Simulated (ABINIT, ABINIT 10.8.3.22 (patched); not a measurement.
# BaO (Fm-3m): RPA correlation energy against the basis

Wanted: RPA correlation energy of BaO (Fm-3m), with cost.

Program: ABINIT 10.8.3.22 (patched build). Level of theory: LDA and many-body steps on it, plane waves. Results are calculated unless marked as measured.

The database entry behind the starting cell differs from later determinations by our own check (about 0.7 % short), so it need not match the best structure at ambient conditions.

**1. Set-up**

Symmetry: Fm-3m, No. 225, cubic system. The conventional cell has a = 5.500 Å, b = 5.500 Å, c = 5.500 Å, α = 90.00°, β = 90.00°, γ = 90.00°. Ba has 6 O at 2.75 Å nearest. Nearest to O lie 6 Ba at 2.75 Å. Farther neighbours and most contacts between anions are not listed.

Structure file:

```cif
data_structure
_symmetry_space_group_name_H-M 'Fm-3m'
_symmetry_Int_Tables_number 225
_cell_length_a 5.5000
_cell_length_b 5.5000
_cell_length_c 5.5000
_cell_angle_alpha 90.000
_cell_angle_beta 90.000
_cell_angle_gamma 90.000
_cell_volume 166.38
loop_
_atom_site_label
_atom_site_type_symbol
_atom_site_symmetry_multiplicity
_atom_site_Wyckoff_symbol
_atom_site_fract_x
_atom_site_fract_y
_atom_site_fract_z
_atom_site_occupancy
Ba1 Ba 4 a 0.00000 0.00000 0.00000 1
O1 O 4 b 0.50000 0.00000 0.00000 1
```

The cell and positions come from the Crystallography Open Database and are kept as given unless a step says otherwise. Spin-orbit coupling is left out unless a step names it.

**2. Empty states on the mesh, 4×4×4 mesh, 199 bands**

This step: ABINIT 10.8.3.22 (patched build); DFT, LDA, plane waves, norm-conserving pseudopotentials.

The sums over transitions need many empty states on a uniform mesh; this step solves for them.

Input file run.abi:

```
acell 3*1.0 Angstrom
rprim 
  -0.000000000000 2.750000000000 2.750000000000
  2.750000000000 -0.000000000000 2.750000000000
  2.750000000000 2.750000000000 -0.000000000000
ntypat 2
znucl 56 8
natom 2
typat 1 2
xred 
  0.000000000000 0.000000000000 0.000000000000
  0.500000000000 0.500000000000 0.500000000000
pp_dirpath "pseudos"
pseudos "Ba.upf, O.upf"
ecut 36
ngkpt 4 4 4
nshiftk 1
shiftk 0 0 0
kptopt 1
chksymbreak 0
iscf -2
irdden 1
istwfk *1
nband 199
nbdbuf 18
tolwfr 1e-09
nstep 60
prtvol 0
indata_prefix "in"
outdata_prefix "out"
tmpdata_prefix "tmp"
```

Launch:

```bash
abinit run.abi > log
```

Numbers of over 12 decimals in the logs are rounded to 6 here.

The log of the run:

```text
.Version 10.8.3.22 of ABINIT. v10.8.2 released Aug 2026.

 Symmetries : space group Fm -3 m (#225); Bravais cF (face-center cubic)
[... echo of the input left out ...]
== DATASET  1 ==================================================================
-   mpi_nproc: 1, omp_nthreads: -1 (-1 if OMP is not activated)

--- !DatasetInfo
iteration_state: {dtset: 1, }
dimensions: {natom: 2, nkpt: 8, mband: 199, nsppol: 1, nspinor: 1, nspden: 1, mpw: 2914, }
cutoff_energies: {ecut:  36.0, pawecutdg:  -1.0, }
electrons: {nelect:   1.60000000E+01, charge:   0.00000000E+00, occopt:   1.00000000E+00, tsmear:   1.00000000E-02, }

 Real(R)+Recip(G) space primitive vectors, cartesian coordinates (Bohr,Bohr^-1):
 R(1)=  0.0000000  5.1967468  5.1967468  G(1)= -0.0962140  0.0962140  0.0962140
 R(2)=  5.1967468  0.0000000  5.1967468  G(2)=  0.0962140 -0.0962140  0.0962140
 R(3)=  5.1967468  5.1967468  0.0000000  G(3)=  0.0962140  0.0962140 -0.0962140
 Unit cell volume ucvol=  2.8068854E+02 bohr^3
 Angles (23,13,12)=  6.00000000E+01  6.00000000E+01  6.00000000E+01 degrees

 getcut: wavevector=  0.0000  0.0000  0.0000  ngfft=  40  40  40
         ecut(hartree)=     36.000   => boxcut(ratio)=   2.01510

--- Pseudopotential description ------------------------------------------------
- Ba Generated using ONCVPSP code by D. R. Hamann
- 56.00000  10.00000  180309                  znucl, zion, pspdat
12 -1012 2 -1 1912                            pspcod,pspxc,lmax,lloc,mmax
     nproj     2     2     2
  pspatm : epsatm=   25.95172157
         --- l  ekb(1:nproj) -->
             0    6.668455    0.685657
             1    5.046948    0.410312
             2    2.551809    0.419281
 pspatm: atomic psp has been read  and splines computed

- O Generated using ONCVPSP code by D. R. Hamann
-  8.00000   6.00000  201201                  znucl, zion, pspdat
12 -1012 2 -1 926                             pspcod,pspxc,lmax,lloc,mmax
     nproj     2     2     1
  pspatm : epsatm=    6.27558587
         --- l  ekb(1:nproj) -->
[...]
2   -1.033686
 pspatm: atomic psp has been read  and splines computed

--------------------------------------------------------------------------------

================================================================================
 prteigrs : about to open file out_EIG
 Non-SCF case, kpt    1 (  0.00000  0.00000  0.00000), residuals and eigenvalues=
  5.65E-11  5.48E-11  4.10E-11  4.68E-11  1.61E-10  2.39E-10  3.47E-10  4.72E-10
  1.42E-10  4.34E-11  7.31E-11  2.17E-10  2.86E-11  2.29E-10  1.15E-10  1.13E-10
  2.18E-10  5.71E-10  6.90E-11  9.13E-11  4.84E-10  3.98E-11  9.28E-11  3.66E-10
[...]
6.55E-04  1.08E-04  3.15E-06  7.42E-06  3.91E-04  3.49E-06  1.06E-05
 -7.4914E-01 -3.4096E-01 -1.7546E-01 -1.7546E-01 -1.7546E-01  1.8349E-01
  1.8349E-01  1.8349E-01  3.2599E-01  3.7068E-01  3.7068E-01  3.7068E-01
  4.5780E-01  4.5780E-01  5.3982E-01  8.6013E-01  8.6013E-01  8.6013E-01
[...]
5.7639E+00  5.7642E+00  5.7949E+00  5.7949E+00  5.7951E+00  5.7973E+00
  5.7983E+00  5.8176E+00  5.8302E+00  5.8302E+00  5.8353E+00  5.8435E+00
  5.8435E+00
 prteigrs : prtvol=0 or 1, do not print more k-points.

--- !ResultsGS
iteration_state: {dtset: 1, }
comment   : Summary of ground state results
lattice_vectors:
- [ -0.0000000,   5.1967468,   5.1967468, ]
- [  5.1967468,  -0.0000000,   5.1967468, ]
- [  5.1967468,   5.1967468,  -0.0000000, ]
lattice_lengths: [   7.34931,    7.34931,    7.34931, ]
lattice_angles: [ 60.000,  60.000,  60.000, ] # degrees, (23, 13, 12)
lattice_volume:   2.8068854E+02
convergence: {deltae:  0.000E+00, res2:  0.000E+00, residm:  9.916E-10, diffor:  0.000E+00, }
etotal    :  -4.47870849E+01
entropy   :   0.00000000E+00
fermie    :   2.00147958E-01
cartesian_stress_tensor: null
pressure_GPa: null
xred      :
- [  0.0000E+00,   0.0000E+00,   0.0000E+00, Ba]
- [  5.0000E-01,   5.0000E-01,   5.0000E-01,  O]
cartesian_forces: null
force_length_stats: {min: null, max: null, mean: null, }

 Integrated electronic density in atomic spheres:
 ------------------------------------------------
 Atom  Sphere_radius  Integrated_density
[...]
================================================================================

 ----iterations are completed or convergence reached----

 Mean square residual over all n,k,spin=   31.915E-11; max=  99.156E-11
 reduced coordinates (array xred) for    2 atoms
       0.000000000000      0.000000000000      0.000000000000
       0.500000000000      0.500000000000      0.500000000000

 cartesian coordinates (angstrom) at end:
    1      0.000000     0.000000     0.000000
    2      2.750000     2.750000     2.750000
 length scales=  1.889726125908  1.889726125908  1.889726125908 bohr
              =  1.000000000000  1.000000000000  1.000000000000 angstroms
 prteigrs : about to open file out_EIG
 Eigenvalues (hartree) for nkpt=   8  k points:
 kpt#   1, nband=199, wtk=  0.01563, kpt=  0.0000  0.0000  0.0000 (reduced coord)
[...]
5.28201    5.28201    5.44778    5.44778    5.44778    5.57099    5.57099    5.57099
   5.69240    5.76387    5.76387    5.76418    5.79492    5.79492    5.79508    5.79729
   5.79827    5.81763    5.83024    5.83024    5.83529    5.84347    5.84347
 prteigrs : prtvol=0 or 1, do not print more k-points.

== END DATASET(S) ==============================================================
================================================================================

 -outvars: echo values of variables after computation  --------
            nband         199
             nkpt           8
          spgroup         225
 [... the other variables as echoed above ...]

 Calculation completed.
```

Elapsed: 2.2 min, on 1 MPI rank of Arm Neoverse V2, shared host; peak memory 0.14 GiB.

Numbers from this step:

```yaml
gap: 1.801 eV
k_of_the_valence_top: 0.5, 0.5, 0
k_of_the_conduction_bottom: 0.5, 0.5, 0
least_direct_gap: 1.801 eV
k_points_computed: 8
lowest_point_of_the_top_converged_band_above_the_valence_top: 135.3154 eV
```

On this mesh the gap is 1.801 eV.

The density comes from a self-consistent run that is not shown.

**3. RPA energy: 4×4×4 mesh, 36 bands, screening to 54.4 eV**

The RPA dielectric matrix is built and inverted for each q.

This step: RPA screening on LDA, plane waves, norm-conserving pseudopotentials.

Changes to run.abi since step 2:

```diff
@@ -20,10 +20,15 @@
 chksymbreak 0
-iscf -2
-irdden 1
 istwfk *1
-nband 199
-nbdbuf 18
-tolwfr 1e-09
-nstep 60
-prtvol 0
+occopt 1
+irdwfk 1
+optdriver 3
+nband 36
+ecuteps 2
+inclvkb 2
+awtr 1
+symchi 1
+gwcalctyp 1
+nfreqre 0
+nfreqim 8
+gwrpacorr 1
 indata_prefix "in"
```

Launch:

```bash
abinit run.abi > log
```

The log of the run:

```text
.Version 10.8.3.22 of ABINIT. v10.8.2 released Aug 2026.

 Symmetries : space group Fm -3 m (#225); Bravais cF (face-center cubic)
[... echo of the input left out ...]
== DATASET  1 ==================================================================
-   mpi_nproc: 1, omp_nthreads: -1 (-1 if OMP is not activated)

--- !DatasetInfo
iteration_state: {dtset: 1, }
dimensions: {natom: 2, nkpt: 8, mband: 36, nsppol: 1, nspinor: 1, nspden: 1, mpw: 2914, }
cutoff_energies: {ecut:  36.0, pawecutdg:  -1.0, }
electrons: {nelect:   1.60000000E+01, charge:   0.00000000E+00, occopt:   1.00000000E+00, tsmear:   1.00000000E-02, }

 SCREENING: Calculation of the susceptibility and dielectric matrices

 Based on a program developped by R.W. Godby, V. Olevano, G. Onida, and L. Reining.
 Incorporated in ABINIT by V. Olevano, G.-M. Rignanese, and M. Torrent.
.Using double precision arithmetic ; gwpc =  8

[... cell and pseudopotentials left out ...]
--------------------------------------------------------------------------------

 ==== K-mesh for the wavefunctions ====
 Number of points in the irreducible wedge :     8
[... list of points left out ...]
 Together with 48 symmetry operations and time-reversal symmetry
 yields    64 points in the full Brillouin Zone.

 ==== Q-mesh for the screening function ====
 Number of points in the irreducible wedge :     8
[... list of points left out ...]
 Together with 48 symmetry operations and time-reversal symmetry
 yields    64 points in the full Brillouin Zone.

 setmesh: FFT mesh size selected  =    24x   24x   24
          total number of points  =        13824

 vcoul_init : cutoff-mode = AUXILIARY_FUNCTION
 q-points for optical limit:   1
     1)      0.000010    0.000020    0.000030

- screening: taking advantage of time-reversal symmetry
- Maximum band index for partially occupied states nbvw = 8
- Remaining bands to be divided among processors   nbcw = 28
- Number of bands treated by each node ~28

 Number of electrons calculated from density =   16.0000; Expected =   16.0000
 average of density, n =  0.057003
 r_s =    1.6119
 omega_plasma =   23.0305 [eV]

 calculating chi0 at frequencies [eV] :
  1    0.000000E+00    0.000000E+00
  2    0.000000E+00    1.343289E+03
  3    0.000000E+00    2.404413E+02
[...]
8    0.000000E+00    3.079585E+00
  9    0.000000E+00    5.512287E-01

--------------------------------------------------------------------------------
  q-point number  1        q = ( 0.000000, 0.000000, 0.000000) [r.l.u.]
--------------------------------------------------------------------------------
[... chi0 elements left out ...]
  [... further frequencies ...]

 For q-point:  0.000010 0.000020 0.000030
  dielectric constant =   4.3987
  dielectric constant without local fields =   4.8117

  Average fulfillment of the sum rule on Im[epsilon] for q-point    1 :     56.95  [%]
[... wings left out ...]
  q-point number  2        q = ( 0.250000, 0.000000, 0.000000) [r.l.u.]
--------------------------------------------------------------------------------
[... chi0 elements left out ...]
  [... further frequencies ...]

  Average fulfillment of the sum rule on Im[epsilon] for q-point    2 :     78.20  [%]

 [... 6 further q-points ...]
```

Wall time 8.6 s (1 MPI rank); peak memory 0.15 GiB.

This step gave:

| Item | Value |
| --- | --- |
| ε∞ with local fields, on this mesh, along the program's q direction | 4.399 |
| the same without local fields | 4.812 |
| plasma frequency | 23.03 eV |
| plane waves in the screening matrix | 27 |
| RPA correlation energy | -8.784 eV |

Local fields lower ε∞ by 9 %. On a Γ-centred mesh this coarse the value itself is usually too large, while a short band sum pulls it down.

**4. RPA energy: 4×4×4 mesh, 69 bands, screening to 89.8 eV**

Changes to run.abi since step 3:

```diff
@@ -24,4 +24,4 @@
 optdriver 3
-nband 36
-ecuteps 2
+nband 69
+ecuteps 3.3
 inclvkb 2
```

Launch:

```bash
abinit run.abi > log
```

The log of the run:

```text
.Version 10.8.3.22 of ABINIT. v10.8.2 released Aug 2026.

 Symmetries : space group Fm -3 m (#225); Bravais cF (face-center cubic)
[... echo of the input left out ...]
== DATASET  1 ==================================================================
-   mpi_nproc: 1, omp_nthreads: -1 (-1 if OMP is not activated)

--- !DatasetInfo
iteration_state: {dtset: 1, }
dimensions: {natom: 2, nkpt: 8, mband: 69, nsppol: 1, nspinor: 1, nspden: 1, mpw: 2914, }
cutoff_energies: {ecut:  36.0, pawecutdg:  -1.0, }
electrons: {nelect:   1.60000000E+01, charge:   0.00000000E+00, occopt:   1.00000000E+00, tsmear:   1.00000000E-02, }

 SCREENING: Calculation of the susceptibility and dielectric matrices

 Based on a program developped by R.W. Godby, V. Olevano, G. Onida, and L. Reining.
 Incorporated in ABINIT by V. Olevano, G.-M. Rignanese, and M. Torrent.
.Using double precision arithmetic ; gwpc =  8

[... cell and pseudopotentials left out ...]
--------------------------------------------------------------------------------

 ==== K-mesh for the wavefunctions ====
 Number of points in the irreducible wedge :     8
[...]
- Number of bands treated by each node ~61

 Number of electrons calculated from density =   16.0000; Expected =   16.0000
 average of density, n =  0.057003
 r_s =    1.6119
 omega_plasma =   23.0305 [eV]

 calculating chi0 at frequencies [eV] :
  1    0.000000E+00    0.000000E+00
  2    0.000000E+00    1.343289E+03
  3    0.000000E+00    2.404413E+02
[...]
8    0.000000E+00    3.079585E+00
  9    0.000000E+00    5.512287E-01

--------------------------------------------------------------------------------
  q-point number  1        q = ( 0.000000, 0.000000, 0.000000) [r.l.u.]
--------------------------------------------------------------------------------
[... chi0 elements left out ...]
  [... further frequencies ...]

 For q-point:  0.000010 0.000020 0.000030
  dielectric constant =   4.3729
  dielectric constant without local fields =   4.8287

  Average fulfillment of the sum rule on Im[epsilon] for q-point    1 :     75.94  [%]
[... wings left out ...]
  q-point number  2        q = ( 0.250000, 0.000000, 0.000000) [r.l.u.]
--------------------------------------------------------------------------------
[... chi0 elements left out ...]
  [... further frequencies ...]

  Average fulfillment of the sum rule on Im[epsilon] for q-point    2 :     89.00  [%]

 [... 6 further q-points ...]
```

Elapsed: 21 s, on 1 MPI rank; peak memory 0.23 GiB.

Numbers from this step:

```
ε∞ with local fields, on this mesh, along the program's q direction : 4.373
the same without local fields                                       : 4.829
plasma frequency                                                    : 23.03 eV
plane waves in the screening matrix                                 : 65
RPA correlation energy                                              : -14.21 eV
```

**5. RPA energy: 4×4×4 mesh, 120 bands, screening to 136.1 eV**

Changes to run.abi since step 4:

```diff
@@ -24,4 +24,4 @@
 optdriver 3
-nband 69
-ecuteps 3.3
+nband 120
+ecuteps 5
 inclvkb 2
```

Launch:

```bash
abinit run.abi > log
```

The log of the run:

```text
.Version 10.8.3.22 of ABINIT. v10.8.2 released Aug 2026.

 Symmetries : space group Fm -3 m (#225); Bravais cF (face-center cubic)
[... echo of the input left out ...]
== DATASET  1 ==================================================================
-   mpi_nproc: 1, omp_nthreads: -1 (-1 if OMP is not activated)

--- !DatasetInfo
iteration_state: {dtset: 1, }
dimensions: {natom: 2, nkpt: 8, mband: 120, nsppol: 1, nspinor: 1, nspden: 1, mpw: 2914, }
cutoff_energies: {ecut:  36.0, pawecutdg:  -1.0, }
[...]
[... chi0 elements left out ...]
  [... further frequencies ...]

 For q-point:  0.000010 0.000020 0.000030
  dielectric constant =   4.3449
  dielectric constant without local fields =   4.8324

  Average fulfillment of the sum rule on Im[epsilon] for q-point    1 :     85.47  [%]
[... wings left out ...]
  q-point number  2        q = ( 0.250000, 0.000000, 0.000000) [r.l.u.]
--------------------------------------------------------------------------------
[... chi0 elements left out ...]
  [... further frequencies ...]

  Average fulfillment of the sum rule on Im[epsilon] for q-point    2 :     95.14  [%]

 [... 6 further q-points ...]
```

It took 86 s on 1 MPI rank; peak memory 0.41 GiB.

This step gave:

| Item | Value |
| --- | --- |
| ε∞ with local fields, on this mesh, along the program's q direction | 4.345 |
| the same without local fields | 4.832 |
| plasma frequency | 23.03 eV |
| plane waves in the screening matrix | 169 |
| RPA correlation energy | -18.81 eV |

**6. RPA energy: 4×4×4 mesh, 181 bands, screening to 179.6 eV**

Changes to run.abi since step 5:

```diff
@@ -24,4 +24,4 @@
 optdriver 3
-nband 120
-ecuteps 5
+nband 181
+ecuteps 6.6
 inclvkb 2
```

Launch:

```bash
abinit run.abi > log
```

The log of the run:

```text
.Version 10.8.3.22 of ABINIT. v10.8.2 released Aug 2026.

 Symmetries : space group Fm -3 m (#225); Bravais cF (face-center cubic)
[... echo of the input left out ...]
== DATASET  1 ==================================================================
-   mpi_nproc: 1, omp_nthreads: -1 (-1 if OMP is not activated)

--- !DatasetInfo
iteration_state: {dtset: 1, }
dimensions: {natom: 2, nkpt: 8, mband: 181, nsppol: 1, nspinor: 1, nspden: 1, mpw: 2914, }
cutoff_energies: {ecut:  36.0, pawecutdg:  -1.0, }
[...]
[... chi0 elements left out ...]
  [... further frequencies ...]

 For q-point:  0.000010 0.000020 0.000030
  dielectric constant =   4.3407
  dielectric constant without local fields =   4.8333

  Average fulfillment of the sum rule on Im[epsilon] for q-point    1 :     91.67  [%]
[... wings left out ...]
  q-point number  2        q = ( 0.250000, 0.000000, 0.000000) [r.l.u.]
--------------------------------------------------------------------------------
[... chi0 elements left out ...]
  [... further frequencies ...]

  Average fulfillment of the sum rule on Im[epsilon] for q-point    2 :     98.91  [%]

 [... 6 further q-points ...]
```

The job ended after 4.2 min (1 MPI rank; peak memory 0.75 GiB).

Numbers from this step:

- ε∞ with local fields, on this mesh, along the program's q direction: 4.341
- the same without local fields: 4.833
- plasma frequency: 23.03 eV
- plane waves in the screening matrix: 259
- RPA correlation energy: -20.85 eV

**7. RPA energy: 4×4×4 mesh, 69 bands, screening to 136.1 eV, 2 frequencies**

Changes to run.abi since step 6:

```diff
@@ -24,4 +24,4 @@
 optdriver 3
-nband 181
-ecuteps 6.6
+nband 69
+ecuteps 5
 inclvkb 2
@@ -31,3 +31,3 @@
 nfreqre 0
-nfreqim 8
+nfreqim 2
 gwrpacorr 1
```

Launch:

```bash
abinit run.abi > log
```

The log of the run:

```text
.Version 10.8.3.22 of ABINIT. v10.8.2 released Aug 2026.

 Symmetries : space group Fm -3 m (#225); Bravais cF (face-center cubic)
[... echo of the input left out ...]
== DATASET  1 ==================================================================
-   mpi_nproc: 1, omp_nthreads: -1 (-1 if OMP is not activated)

--- !DatasetInfo
iteration_state: {dtset: 1, }
dimensions: {natom: 2, nkpt: 8, mband: 69, nsppol: 1, nspinor: 1, nspden: 1, mpw: 2914, }
cutoff_energies: {ecut:  36.0, pawecutdg:  -1.0, }
[...]
[... chi0 elements left out ...]
  [... further frequencies ...]

 For q-point:  0.000010 0.000020 0.000030
  dielectric constant =   4.3421
  dielectric constant without local fields =   4.8287

  Average fulfillment of the sum rule on Im[epsilon] for q-point    1 :     72.33  [%]
[... wings left out ...]
  q-point number  2        q = ( 0.250000, 0.000000, 0.000000) [r.l.u.]
--------------------------------------------------------------------------------
[... chi0 elements left out ...]
  [... further frequencies ...]

  Average fulfillment of the sum rule on Im[epsilon] for q-point    2 :     87.46  [%]

 [... 6 further q-points ...]
```

Run time: 30 s. Hardware: 1 MPI rank; peak memory 0.27 GiB.

This step gave:

```yaml
eps_infinity_with_local_fields_on_this_mesh_along_the_program_s_q_direction: 4.342
the_same_without_local_fields: 4.829
plasma_frequency: 23.03 eV
plane_waves_in_the_screening_matrix: 169
rpa_correlation_energy: -16.10 eV
```

**8. The rungs together**

Times are wall times on 1 MPI rank of Arm Neoverse V2, shared host, good to a factor of about two.

| bands | cutoff (eV) | plane waves | frequencies | E_c (eV/atom) | time |
| --- | --- | --- | --- | --- | --- |
| 36 | 54.4 | 27 | 8 | -4.392 | 8.6 s |
| 69 | 89.8 | 65 | 8 | -7.107 | 21 s |
| 120 | 136.1 | 169 | 8 | -9.403 | 86 s |
| 181 | 179.6 | 259 | 8 | -10.424 | 4.2 min |
| 69 | 136.1 | 169 | 2 | -8.051 | 30 s |

**9. Outcome**

| Property | Result |
| --- | --- |
| 4×4×4 mesh, 36 bands, screening to 54.4 eV | -4.392 eV/atom |
| 4×4×4 mesh, 69 bands, screening to 89.8 eV | -7.107 eV/atom |
| 4×4×4 mesh, 120 bands, screening to 136.1 eV | -9.403 eV/atom |
| 4×4×4 mesh, 181 bands, screening to 179.6 eV | -10.424 eV/atom |
| limit by the two highest rungs | -12.40 eV/atom |

**Reading.** Rows off the diagonal of bands and cutoff are checks and stay out of the ladder. The energy is still falling: −1.021 eV/atom over the last rung. A line in cutoff^(−3/2) puts the limit near -12.40 eV/atom, 19 % beyond the top rung; the pair below gives -12.06, so the estimate is rough. The value holds the valence electrons of these pseudopotentials alone, on one mesh; differences between structures converge far faster than the total.

[Paths, hosts, dates, memory and timing lines, banners, echoed tables and standing remarks are left out of the program output.]

[Logs are printed without paths, hosts, clocks, repeated set-up lines and the standing remarks that a program may print on its own settings, such as how far it seeks lower states.]

[Runs of the session that timed out or met a known fault of the program may be left out.]

[Hosts, paths, dates, database ids (printed as entryN), source tags and the programs' standing remarks are cut or masked in the printed files.]

[G0W0 gaps are taken among the corrected bands and points alone; a level outside them can change the order at an edge.]

[Where the unnamed code stands beside ABINIT at settings called matched, ABINIT's density can come from a denser mesh and the files from another edition; pairs whose starting gaps differed by over 0.03 eV were left out, so agreement reads better than it is.]
